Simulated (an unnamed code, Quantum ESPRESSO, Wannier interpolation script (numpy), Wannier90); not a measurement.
# Berry curvature and Hall response of FeGe, part 4 of 4

How large a transverse current does the Berry curvature of FeGe drive, and how does it follow the filling?

Quantum ESPRESSO and Wannier90; PBE, plane waves, spinors with spin–orbit coupling; Wannier interpolation.

So far. Step 9 (Sums over the zone): The model follows the run's bands within 1.5 eV of the Fermi energy to 15 meV r.m.s. and 147 meV at worst, inside the 50 and 400 meV that were set as limits. Step 9 (Sums over the zone): On the meshes from coarse to fine the Hall conductivity along the spin axis at 300 K reads -222, -25 and -44 S/cm. The last step changes it by about 43 %, so the sum is not converged.

The database entry behind the starting cell differs from later determinations by our own check (about 0.2 % short), so it need not match the best structure at ambient conditions.

**10. Spin Hall conductivity by postw90**

Level of this step: PBE plane-wave DFT on spinors with spin-orbit coupling, PseudoDojo norm-conserving fully relativistic potentials; Wannier interpolation, rigid bands, intrinsic parts; majority spin along the axis (Wannier90).

postw90 gives one component by its own formula, as a check of size and sign.

Input file w.win:

```
(the same file with)
berry = true
berry_task = shc
shc_method = qiao
berry_kmesh = 12 12 12
shc_alpha = 1
shc_beta = 2
shc_gamma = 3
kubo_adpt_smr = false
kubo_smr_fixed_en_width = 0.1
fermi_energy_min = 16.7160
fermi_energy_max = 18.7160
fermi_energy_step = 0.1
```

Command:

```sh
OMP_NUM_THREADS=1 mpirun -n 8 postw90.x w > shc.out
```

What it wrote:

```text
[excerpt: banners, tables of k-points and intermediate centres left out]
                                    SYSTEM
                                    ------
                              Lattice Vectors (Ang)
                    a_1     4.689000   0.000000   0.000000
                    a_2     0.000000   4.689000   0.000000
                    a_3     0.000000   0.000000   4.689000
                   Unit Cell Volume:     103.09573  (Ang^3)
                        Reciprocal-Space Vectors (Ang^-1)
                    b_1     1.339984   0.000000   0.000000
                    b_2     0.000000   1.339984   0.000000
                    b_3     0.000000   0.000000   1.339984
 *----------------------------------------------------------------------------*
 |   Site       Fractional Coordinate          Cartesian Coordinate (Ang)     |
 +----------------------------------------------------------------------------+
 | fe   1   0.13500   0.13500   0.13500   |    0.63301   0.63301   0.63301    |
 | fe   2   0.36500   0.86500   0.63500   |    1.71148   4.05598   2.97751    |
 | fe   3   0.63500   0.36500   0.86500   |    2.97751   1.71148   4.05598    |
 | fe   4   0.86500   0.63500   0.36500   |    4.05598   2.97751   1.71148    |
 | ge   1   0.84200   0.84200   0.84200   |    3.94814   3.94814   3.94814    |
 | ge   2   0.65800   0.15800   0.34200   |    3.08536   0.74086   1.60364    |
 | ge   3   0.34200   0.65800   0.15800   |    1.60364   3.08536   0.74086    |
 | ge   4   0.15800   0.34200   0.65800   |    0.74086   1.60364   3.08536    |
 *----------------------------------------------------------------------------*
 *-------------------------------- POSTW90 -----------------------------------*
 |  Number of Wannier Functions               :               104             |
[... cut ...]
 +----------------------------------------------------------------------------+
 | Completeness relation is fully satisfied [Eq. (B1), PRB 56, 12847 (1997)]  |
 +----------------------------------------------------------------------------+
 |                  b_k Vectors (Ang^-1) and Weights (Ang^2)                  |
 |                  ----------------------------------------                  |
 |            No.         b_k(x)      b_k(y)      b_k(z)        w_b           |
 |            ---        --------------------------------     --------        |
 +----------------------------------------------------------------------------+
 |                           b_k Directions (Ang^-1)                          |
 |                           -----------------------                          |
 |            No.           x           y           z                         |
 |            ---        --------------------------------                     |
 +----------------------------------------------------------------------------+
 Reading restart information from file w.chk :
 written on   at 02:54:54 ... done
 Reading overlaps from w.mmn in get_AA_R
 Reading spin matrices from w.spn in get_SS_R : Created
 Reading spin matrices from w.spn in get_SHC_R : Created
 Reading overlaps from w.mmn in get_SHC_R
 Properties calculated in module  b e r r y
   * Spin Hall Conductivity
     Qiao's SHC (Phys.Rev.B 98.214402)
     Fermi energy scan
 Calculation started
 Interpolation grid: 12 12 12
 Using fixed smearing
       fixed smearing width    0.100 eV
 Output data files related to Spin Hall conductivity:
   * w-shc-fermiscan.dat
 All done: postw90 exiting
[key lines of the parts left out:]
|  Fermi energy     :      21 steps from   16.716 to   18.716 eV             |
```

The component asked for, z:xy, has its spin off the axis of the moments.

T = 0 K, mesh [12, 12, 12]. The spin Hall conductivity, z:xy by shift of the Fermi energy, zero at the Fermi energy typed for the model:

```
shift of the Fermi energy (eV)  spin Hall conductivity, z:xy ((hbar/e) S/cm)
                        -1.000                                          -182
                        -0.900                                         -73.2
                        -0.800                                         -40.4
                        -0.700                                           -97
                        -0.600                                           1.3
                        -0.500                                          30.1
                        -0.400                                          13.3
                        -0.300                                           4.6
                        -0.200                                           6.1
                        -0.100                                           7.2
                         0.000                                          45.9
                         0.100                                          84.4
                         0.200                                          29.2
                         0.300                                          -4.4
                         0.400                                          -1.6
                         0.500                                         -14.3
                         0.600                                           6.1
                         0.700                                           132
                         0.800                                          90.5
                         0.900                                            71
                         1.000                                          77.1
```

The scan is centred on the Fermi energy typed for the model. At zero temperature and on this coarse mesh it is a rough check: at zero shift it gives 45.9, and the dense sum at 300 K gave 151 for this component. The two also damp close pairs of states differently (0.1 and 0.02 eV), which matters where spin–orbit splittings are that small.

**11. Summary of results**

```json
{
  "state": "ferromagnetic",
  "anomalous Hall conductivity at 300 K (yz, zx, xy)": "-30, -32, 0 S/cm",
  "anomalous Nernst conductivity at 300 K": "0.65, 0.61, 0 A/(m K), in doubt",
  "Wannier functions": "104, miss along the path 15 meV r.m.s. near the Fermi energy"
}
```

At 300 K the intrinsic Hall conductivity along the spin axis is -44 S/cm (in doubt, see below). In doubt: the Hall value (not converged in the mesh; on the coarsest mesh the averaging over the point group removed a part that isn't small against it) and the Nernst value (not converged in the mesh). A shift of the Fermi energy by ±0.1 eV moves the largest component between -68.3 and 11.7 S/cm, so doping, disorder or another functional can change it much. The curvature is concentrated in small spots (up to 299 Å² on the map), which is why the sums need dense meshes. The search found 3 touching points with a Chern number within 0.2 eV of the Fermi energy; their charges sum to -3, so the list is not whole. No headline spin Hall value is taken, since the listed components don't have their spin along these moments. Only the intrinsic part is computed; wherever there are carriers, scattering adds side-jump and skew parts of either sign. The typed magnetic state was kept; it was not shown to be the lowest, and a real sample may order otherwise.

[Logs and program files are shortened in this print: banners, set-up blocks, solver, clock and traceback lines can be left out without a mark of their own.]

[Logs are printed without paths, hosts, clocks, repeated set-up lines and the standing remarks that a program may print on its own settings, such as how far it seeks lower states.]

[Hosts, paths, dates, database ids (printed as entryN), source tags and the programs' standing remarks are cut or masked in the printed files.]

[Where a cell is said to come from a database of computed structures, the database is the Materials Project.]

[Lattice constants of own cells that a recipe calls measured were typed without a cited source.]

[This study's Quantum ESPRESSO runs used version 7.5.]
